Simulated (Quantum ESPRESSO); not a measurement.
# Band extrema and thermoelectric coefficients of TiO2, part 2 of 7

Aim: where do the bands of TiO2 have their extrema, how heavy are electrons and holes, and what Seebeck coefficient follows?

Quantum ESPRESSO 7.5; DFT PBEsol, scalar-relativistic, plane waves, GBRV ultrasoft pseudopotentials.

So far, gap on the ground-state mesh (eV): step 2 (a first look on a coarse mesh) 1.76.

## 3. Relaxation

Band edges move by tens of meV for each per cent of volume, so cell and ions are relaxed before anything is read from the bands.

The input, relax.in:

```
 &control
    calculation='vc-relax',
    prefix='x',
    outdir='./tmp',
    pseudo_dir='./pseudo',
    tprnfor=.true.,
    tstress=.true.,
    forc_conv_thr=2.0d-05,
    etot_conv_thr=1.0d-07,
    nstep=40,
 /
 &system
    ibrav=0,
    nat=12,
    ntyp=2,
    ecutwfc=45.0,
    ecutrho=270.0,
    occupations='fixed',
    nbnd=50,
 /
 &electrons
    conv_thr=1.0d-11,
    mixing_beta=0.7,
    electron_maxstep=100,
 /
 &ions
 /
 &cell
    press_conv_thr=0.1,
 /
ATOMIC_SPECIES
 Ti     47.8670  Ti.upf
 O      15.9990  O.upf
CELL_PARAMETERS angstrom
     0.000000000    4.219175000    4.219175000
     4.219175000    0.000000000    4.219175000
     4.219175000    4.219175000    0.000000000
ATOMIC_POSITIONS crystal
 Ti     0.625000000   0.625000000   0.125000000
 Ti     0.125000000   0.625000000   0.625000000
 Ti     0.625000000   0.125000000   0.625000000
 Ti     0.625000000   0.625000000   0.625000000
 O      0.390799000   0.390799000   0.390799000
 O      0.390799000   0.827603000   0.390799000
 O      0.390799000   0.390799000   0.827603000
 O      0.827603000   0.390799000   0.390799000
 O      0.859201000   0.859201000   0.422397000
 O      0.422397000   0.859201000   0.859201000
 O      0.859201000   0.422397000   0.859201000
 O      0.859201000   0.859201000   0.859201000
K_POINTS automatic
 6 6 6 0 0 0
```

Command:

```
$ OMP_NUM_THREADS=1 mpirun -n 4 pw.x -nk 4 -in relax.in > relax.out
```

What it wrote:

```text
[banner, memory and clock lines left out]
Program PWSCF v.7.5

     Message from routine setup:
     using ibrav=0 with symmetry is DISCOURAGED, use correct ibrav instead

     G-vector sticks info

     bravais-lattice index     =            0
     lattice parameter (alat)  =      11.2756  a.u.
     unit-cell volume          =    1013.6995 (a.u.)^3
     number of atoms/cell      =           12
     number of atomic types    =            2
     number of electrons       =        96.00
     number of Kohn-Sham states=           50
     kinetic-energy cutoff     =      45.0000  Ry
     charge density cutoff     =     270.0000  Ry
     scf convergence threshold =      1.0E-11
     mixing beta               =       0.7000
     number of iterations used =            8  plain     mixing
     energy convergence thresh.=      1.0E-07
     force convergence thresh. =      2.0E-05
     press convergence thresh. =      1.0E-01
     Exchange-correlation= SLA  PW   PSX  PSC
                           (   1   4  10   8   0   0   0)
     nstep                     =           40

     celldm(1)=  11.275645  celldm(2)=   0.000000  celldm(3)=   0.000000
     celldm(4)=   0.000000  celldm(5)=   0.000000  celldm(6)=   0.000000

     crystal axes: (cart. coord. in units of alat)
               a(1) = (   0.000000   0.707107   0.707107 )
               a(2) = (   0.707107   0.000000   0.707107 )
               a(3) = (   0.707107   0.707107   0.000000 )

     reciprocal axes: (cart. coord. in units 2 pi/alat)
               b(1) = ( -0.707107  0.707107  0.707107 )
               b(2) = (  0.707107 -0.707107  0.707107 )
               b(3) = (  0.707107  0.707107 -0.707107 )

     PseudoPot. # 1 for Ti read from file:
     ./pseudo/Ti.upf
     Pseudo is Ultrasoft + core correction, Zval = 12.0
     Using radial grid of  851 points,  6 beta functions with:
                l(1) =   0
                l(2) =   0
                l(3) =   1
                l(4) =   1
                l(5) =   2
                l(6) =   2
     Q(r) pseudized with  6 coefficients,  rinner =    1.000   1.000   1.000
                                                       1.000   1.000

     PseudoPot. # 2 for O  read from file:
     ./pseudo/O.upf
     Pseudo is Ultrasoft + core correction, Zval =  6.0
     Using radial grid of  737 points,  5 beta functions with:
                l(1) =   0
                l(2) =   0
                l(3) =   1
                l(4) =   1
                l(5) =   2
     Q(r) pseudized with  8 coefficients,  rinner =    0.900   0.900   0.900
                                                       0.900   0.900

     atomic species   valence    mass     pseudopotential
     Ti               12.00    47.86700     Ti( 1.00)
     O                 6.00    15.99900     O ( 1.00)

     48 Sym. Ops., with inversion, found (24 have fractional translation)

   Cartesian axes

     site n.     atom                  positions (alat units)
         1        Ti     tau(   1) = (   0.5303301   0.5303301   0.8838835  )
         2        Ti     tau(   2) = (   0.8838835   0.5303301   0.5303301  )
         3        Ti     tau(   3) = (   0.5303301   0.8838835   0.5303301  )
         4        Ti     tau(   4) = (   0.8838835   0.8838835   0.8838835  )
         5        O      tau(   5) = (   0.5526732   0.5526732   0.5526732  )
         6        O      tau(   6) = (   0.8615403   0.5526732   0.8615403  )
         7        O      tau(   7) = (   0.8615403   0.8615403   0.5526732  )
         8        O      tau(   8) = (   0.5526732   0.8615403   0.8615403  )
         9        O      tau(   9) = (   0.9062266   0.9062266   1.2150937  )
        10        O      tau(  10) = (   1.2150937   0.9062266   0.9062266  )
        11        O      tau(  11) = (   0.9062266   1.2150937   0.9062266  )
        12        O      tau(  12) = (   1.2150937   1.2150937   1.2150937  )

     number of k points=    16
                       cart. coord. in units 2pi/alat
        k(    1) = (   0.0000000   0.0000000   0.0000000), wk =   0.0092593
        k(    2) = (   0.1178511   0.1178511  -0.1178511), wk =   0.0740741
        k(    3) = (   0.2357023   0.2357023  -0.2357023), wk =   0.0740741
        k(    4) = (  -0.3535534  -0.3535534   0.3535534), wk =   0.0370370
        k(    5) = (   0.2357023   0.0000000  -0.0000000), wk =   0.0555556
        k(    6) = (   0.3535534   0.1178511  -0.1178511), wk =   0.2222222
        k(    7) = (  -0.2357023  -0.4714045   0.4714045), wk =   0.2222222
        k(    8) = (  -0.1178511  -0.3535534   0.3535534), wk =   0.2222222
        k(    9) = (   0.0000000  -0.2357023   0.2357023), wk =   0.1111111
        k(   10) = (   0.4714045   0.0000000  -0.0000000), wk =   0.0555556
        k(   11) = (  -0.1178511  -0.5892557   0.5892557), wk =   0.2222222
        k(   12) = (  -0.0000000  -0.4714045   0.4714045), wk =   0.1111111
        k(   13) = (  -0.7071068   0.0000000   0.0000000), wk =   0.0277778
        k(   14) = (  -0.2357023  -0.4714045   0.7071068), wk =   0.2222222
        k(   15) = (  -0.1178511  -0.3535534   0.5892557), wk =   0.2222222
        k(   16) = (  -0.7071068   0.2357023   0.0000000), wk =   0.1111111

     Dense  grid:    76225 G-vectors     FFT dimensions: (  60,  60,  60)

     Smooth grid:    41151 G-vectors     FFT dimensions: (  60,  60,  60)

     Check: negative core charge=   -0.000005

     Initial potential from superposition of free atoms

     starting charge      91.9998, renormalised to      96.0000

     negative rho (up, down):  4.952E-03 0.000E+00
     Starting wfcs are   72 randomized atomic wfcs

     per-process dynamical memory:    90.5 Mb

     Self-consistent Calculation

     iteration #  1     ecut=    45.00 Ry     beta= 0.70
     Davidson diagonalization with overlap
     ethr =  1.00E-02,  avg # of iterations =  2.0

     negative rho (up, down):  9.420E-03 0.000E+00

     total energy              =    -734.63342915 Ry
     estimated scf accuracy    <       2.06666831 Ry

     iteration #  2     ecut=    45.00 Ry     beta= 0.70
     Davidson diagonalization with overlap
     ethr =  2.15E-03,  avg # of iterations =  7.8

     negative rho (up, down):  2.206E-03 0.000E+00

     total energy              =    -729.31067930 Ry
     estimated scf accuracy    <      51.62658030 Ry

     iteration #  3     ecut=    45.00 Ry     beta= 0.70
     Davidson diagonalization with overlap
     ethr =  2.15E-03,  avg # of iterations =  6.6

     negative rho (up, down):  2.586E-03 0.000E+00

     total energy              =    -735.81512233 Ry
     estimated scf accuracy    <       0.47046438 Ry

[...]
8        O      tau(   8) = (   0.5447359   0.8508316   0.8508316  )
         9        O      tau(   9) = (   0.8936278   0.8936278   1.1997235  )
        10        O      tau(  10) = (   1.1997235   0.8936278   0.8936278  )
        11        O      tau(  11) = (   0.8936278   1.1997235   0.8936278  )
        12        O      tau(  12) = (   1.1997235   1.1997235   1.1997235  )

     number of k points=    16
                       cart. coord. in units 2pi/alat
[...]
k(    9) = (  -0.0000000  -0.2388515   0.2388515), wk =   0.1111111
        k(   10) = (   0.4777029  -0.0000000   0.0000000), wk =   0.0555556
        k(   11) = (  -0.1194257  -0.5971286   0.5971286), wk =   0.2222222
        k(   12) = (  -0.0000000  -0.4777029   0.4777029), wk =   0.1111111
        k(   13) = (  -0.7165544   0.0000000  -0.0000000), wk =   0.0277778
        k(   14) = (  -0.2388515  -0.4777029   0.7165544), wk =   0.2222222
        k(   15) = (  -0.1194257  -0.3582772   0.5971286), wk =   0.2222222
        k(   16) = (  -0.7165544   0.2388515   0.0000000), wk =   0.1111111

     Dense  grid:    72929 G-vectors     FFT dimensions: (  60,  60,  60)

     Smooth grid:    39693 G-vectors     FFT dimensions: (  48,  48,  48)

     Check: negative core charge=   -0.000005

     Initial potential from superposition of free atoms

     starting charge      91.9998, renormalised to      96.0000

[...]
Starting wfcs are   72 randomized atomic wfcs

     per-process dynamical memory:    92.3 Mb

     Self-consistent Calculation

[...]
total energy              =    -735.84000806 Ry
[...]
iteration # 13     ecut=    45.00 Ry     beta= 0.70
     Davidson diagonalization with overlap
     ethr =  2.16E-11,  avg # of iterations =  5.3

[...]
total energy              =    -735.84000808 Ry
     estimated scf accuracy    <       0.00000009 Ry

     iteration # 14     ecut=    45.00 Ry     beta= 0.70
     Davidson diagonalization with overlap
     ethr =  2.16E-11,  avg # of iterations =  1.6

[...]
total energy              =    -735.84000807 Ry
     estimated scf accuracy    <       0.00000007 Ry

     iteration # 15     ecut=    45.00 Ry     beta= 0.70
     Davidson diagonalization with overlap
     ethr =  2.16E-11,  avg # of iterations =  3.2

     negative rho (up, down):  4.680E-03 0.000E+00

     total energy              =    -735.84000807 Ry
     estimated scf accuracy    <       0.00000002 Ry

     iteration # 16     ecut=    45.00 Ry     beta= 0.70
     Davidson diagonalization with overlap
     ethr =  1.69E-11,  avg # of iterations =  1.9

     negative rho (up, down):  4.680E-03 0.000E+00

     total energy              =    -735.84000807 Ry
     estimated scf accuracy    <          6.7E-09 Ry

     iteration # 17     ecut=    45.00 Ry     beta= 0.70
     Davidson diagonalization with overlap
     ethr =  7.01E-12,  avg # of iterations =  3.8

     negative rho (up, down):  4.679E-03 0.000E+00

     total energy              =    -735.84000807 Ry
     estimated scf accuracy    <          2.7E-11 Ry

     iteration # 18     ecut=    45.00 Ry     beta= 0.70
     Davidson diagonalization with overlap
     ethr =  1.00E-13,  avg # of iterations =  4.6

     negative rho (up, down):  4.679E-03 0.000E+00

     total energy              =    -735.84000807 Ry
     estimated scf accuracy    <          9.8E-11 Ry

     iteration # 19     ecut=    45.00 Ry     beta= 0.70
     Davidson diagonalization with overlap
     ethr =  1.00E-13,  avg # of iterations =  1.4

     negative rho (up, down):  4.679E-03 0.000E+00

     total energy              =    -735.84000807 Ry
     estimated scf accuracy    <          3.9E-11 Ry

     iteration # 20     ecut=    45.00 Ry     beta= 0.70
     Davidson diagonalization with overlap
     ethr =  1.00E-13,  avg # of iterations =  2.1

     negative rho (up, down):  4.679E-03 0.000E+00

     End of self-consistent calculation

          k = 0.0000 0.0000 0.0000 (  4957 PWs)   bands (ev):

[...]
k = 0.1194 0.1194-0.1194 (  4957 PWs)   bands (ev):

[...]
k = 0.2389 0.2389-0.2389 (  4964 PWs)   bands (ev):

[...]
k =-0.3583-0.3583 0.3583 (  4940 PWs)   bands (ev):

[...]
k = 0.2389-0.0000 0.0000 (  4945 PWs)   bands (ev):

[...]
k = 0.3583 0.1194-0.1194 (  4954 PWs)   bands (ev):

[...]
k =-0.2389-0.4777 0.4777 (  4970 PWs)   bands (ev):

[...]
k =-0.1194-0.3583 0.3583 (  4960 PWs)   bands (ev):

[...]
k =-0.0000-0.2389 0.2389 (  4952 PWs)   bands (ev):

[...]
8.2844   8.2926

          k = 0.4777-0.0000 0.0000 (  4985 PWs)   bands (ev):

[...]
8.5502   8.7567

          k =-0.1194-0.5971 0.5971 (  4972 PWs)   bands (ev):

[...]
8.8496   9.0570

          k =-0.0000-0.4777 0.4777 (  4988 PWs)   bands (ev):

[...]
8.8698   9.0420

          k =-0.7166 0.0000-0.0000 (  4992 PWs)   bands (ev):

[...]
9.0330   9.0330

          k =-0.2389-0.4777 0.7166 (  4967 PWs)   bands (ev):

[...]
8.6982   8.7929

          k =-0.1194-0.3583 0.5971 (  4972 PWs)   bands (ev):

[...]
2.9797   3.0234   3.1564   3.3660   3.6360   3.6480   3.9877   4.2307
     4.5685   4.9022   4.9114   5.0884   5.3259   5.4293   5.6489   5.7669
     8.9138   8.9991

          k =-0.7166 0.2389 0.0000 (  4970 PWs)   bands (ev):

   -49.9107 -49.9107 -49.8659 -49.8659 -26.5840 -26.5840 -26.3863 -26.3863
   -26.3206 -26.3206 -26.2860 -26.2860 -26.1982 -26.1982 -26.1101 -26.1101
   -10.6978 -10.6978 -10.1444 -10.1444  -9.9830  -9.9830  -9.9066  -9.9066
     2.0974   2.0974   2.3591   2.3591   2.6135   2.6135   2.6392   2.6392
     3.0211   3.0211   3.4148   3.4148   3.5970   3.5970   3.9385   3.9385
     4.6045   4.6045   5.0796   5.0796   5.4240   5.4240   5.6285   5.6285
     9.1352   9.1352

     highest occupied, lowest unoccupied level (ev):     6.0121    7.8053

!    total energy              =    -735.84000807 Ry
     estimated scf accuracy    <          3.5E-14 Ry

     The total energy is the sum of the following terms:
     one-electron contribution =    -426.92016029 Ry
     hartree contribution      =     251.59341517 Ry
     xc contribution           =    -129.00136522 Ry
     ewald contribution        =    -431.51189773 Ry

     convergence has been achieved in  20 iterations

     negative rho (up, down):  4.679E-03 0.000E+00

     Forces acting on atoms (cartesian axes, Ry/au):

[...]
atom    5 type  2   force =     0.00000243    0.00000243    0.00000243
     atom    6 type  2   force =    -0.00000243    0.00000243   -0.00000243
     atom    7 type  2   force =    -0.00000243   -0.00000243    0.00000243
     atom    8 type  2   force =     0.00000243   -0.00000243   -0.00000243
     atom    9 type  2   force =     0.00000243    0.00000243   -0.00000243
     atom   10 type  2   force =    -0.00000243    0.00000243    0.00000243
     atom   11 type  2   force =     0.00000243   -0.00000243    0.00000243
     atom   12 type  2   force =    -0.00000243   -0.00000243   -0.00000243

     Total force =     0.000012     Total SCF correction =     0.000000

     Computing stress (Cartesian axis) and pressure

     negative rho (up, down):  4.679E-03 0.000E+00
          total   stress  (Ry/bohr**3)                   (kbar)     P=        0.50
   0.00000338  -0.00000000  -0.00000000            0.50       -0.00       -0.00
  -0.00000000   0.00000338  -0.00000000           -0.00        0.50       -0.00
  -0.00000000  -0.00000000   0.00000338           -0.00       -0.00        0.50

     XML data file, charge density, pseudopotentials, collected wavefunctions
```

Wall time 7.6 min (4 MPI ranks of Arm Neoverse V1, shared host); peak memory 0.2 GiB; 30 min of CPU time.

Step by step:

```csv
step,energy less that of the first step (eV),largest force (eV/Å),volume (Å³)
1,0.0000,0.4150,150.21
2,-0.0973,0.2493,145.34
3,-0.1038,0.1189,145.66
4,-0.1079,0.0345,145.33
5,-0.1102,0.0135,144.61
6,-0.1103,0.0057,144.38
7,-0.1103,0.0006,144.35
8,-0.1103,0.0001,144.35
9,-0.1054,0.0001,144.35
```

```csv
"conventional cell, symmetrised",before,after,change
a (Å),8.438,8.327,-1.3 %
b (Å),8.438,8.327,-1.3 %
c (Å),8.438,8.327,-1.3 %
volume (Å³/atom),12.52,12.03,-3.9 %
```

This step gave:

| Item | Value |
| --- | --- |
| free energy | -10011.6133 eV |
| energy per atom | -834.3011 eV |
| volume per atom | 12.03 Å³ |
| pressure | 0.05000 GPa |
| gap on the ground-state mesh | 1.793 eV |

The relaxation ends with a largest force of 1.1e-4 eV/Å.

(Part 2 of 7 ends here.)

[Launcher and loader lines and one remark on files are left out of these logs.]

[Logs are printed without paths, hosts, clocks, repeated set-up lines and the standing remarks that a program may print on its own settings, such as how far it seeks lower states.]

[Hosts, paths, dates, database ids (printed as entryN), source tags and the programs' standing remarks are cut or masked in the printed files.]
